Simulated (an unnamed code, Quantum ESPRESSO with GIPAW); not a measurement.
# Does the bridging angle set the 17O η_Q?

All values are calculated: GIPAW with PBEsol, plane-wave PAW files from pslibrary 1.0.0 recipes, without spin-orbit coupling (Quantum ESPRESSO with GIPAW, a patched development version); field gradients by the unnamed code, PAW set soft_2.

Some cells are computed entries of the Materials Project and may be hypothetical forms.

The usual account: A straight bridge is axial, so η_Q tends to zero at 180°. The table holds 14 sites of 9 crystals, from the Crystallography Open Database or the Materials Project.

```csv
crystal,space group,surroundings,bridging angle (°),17O η_Q
P2O5,Fdd2,"bridging P-O-P, 121°",121.4,0.60
P2O5,P1,"bridging P-O-P, 123°",122.5,0.55
Al2Si2O5(OH)4,Cm,"bridging Si-O-Si, 131°",131.1,0.56
P2O5,Fdd2,"bridging P-O-P, 134°",133.8,0.32
P2O5,P1,"bridging P-O-P, 135°",134.9,0.27
P2O5,P1,"bridging P-O-P, 135°",135.1,0.27
AlPO4,P3_121,"bridging Al-O-P, 139°",138.9,0.16
AlPO4,P3_121,"bridging Al-O-P, 139°",139.5,0.21
Al2Si2O5(OH)4,Cm,"bridging Si-O-Si, 142°",141.9,0.45
Si2N2O,Cmc2_1,"bridging Si-O-Si, 147°",147.1,0.09
AlPO4,P6_422,"bridging Al-O-P, 154°",153.7,0.06
LiAlSi2O6,C222,"bridging Si-O-Si, 166°",166.5,0.06
SiP2O7,P6_3/m,"bridging P-O-P, 180°",180.0,0.00
RbPO3,Cmcm,"bridging P-O-P, 180°",180.0,0.05
```

**Question.** How well does a straight line hold, and what does it predict for these two sites?

```csv
crystal,space group,surroundings,bridging angle (°)
BaAl2Si2O8,P-3m1,"bridging Al-O-Si, 180°",180.0
SiP2O7,P2_1/c,"bridging P-O-P, 180°",180.0
```

Least squares gives y = 1.575 − 0.00908 x, with r = -0.82 and a scatter of 0.11 r.m.s. over a range of 0.598. The sign is the one that the account expects, and the rule is loose on these points. Farthest from the line is Al2Si2O5(OH)4 (bridging Si-O-Si, 131°), by +0.18.

```csv
crystal,from the line,calculated,miss
"BaAl2Si2O8, P-3m1, x = 180.0",-0.06,0.00,+0.06
"SiP2O7, P2_1/c, x = 180.0",-0.06,0.05,+0.11
```

Both lie within twice the scatter. The plain mean of the fitted values, 0.26, would have missed by +0.26 and +0.21, so the line did better. These are static structures at 0 K.

Measured cost of this study's runs, whether or not they are used above (PBEsol), on shared hosts:

| program | run | formula | atoms | k-mesh | cutoff | hardware | runs | wall time |
| --- | --- | --- | --- | --- | --- | --- | --- | --- |
| unnamed code | SCF and fields at the nuclei | various | 10 to 20 | 4×4×2 to 4×4×3 | 420 eV | 4 threads of Arm Neoverse V2 | 5 | 1.2 to 3 s each |
| unnamed code | SCF and fields at the nuclei | various | 10 to 18 | 4×4×2 to 4×4×4 | 420 eV | 4 threads of Arm Neoverse V1 | 4 | 2.8 to 5.5 s each |
| unnamed code | SCF and fields at the nuclei | AlPO4 | 18 | 4×4×2 | 420 eV | 8 threads of Arm Neoverse V1 | 1 | 1.4 s |
| unnamed code | SCF and fields at the nuclei | SiP2O7 | 20 | 4×4×2 | 420 eV | 4 threads of Arm Neoverse N1 | 1 | 4 s |

Each time is that of one step. Some steps read the files of earlier runs, which need not all be listed here.

[Logs are printed without paths, hosts, clocks, repeated set-up lines and the standing remarks that a program may print on its own settings, such as how far it seeks lower states.]

[Hosts, paths, dates, database ids (printed as entryN), source tags and the programs' standing remarks are cut or masked in the printed files.]

[This study's Quantum ESPRESSO runs used a patched development version (8.0dev).]
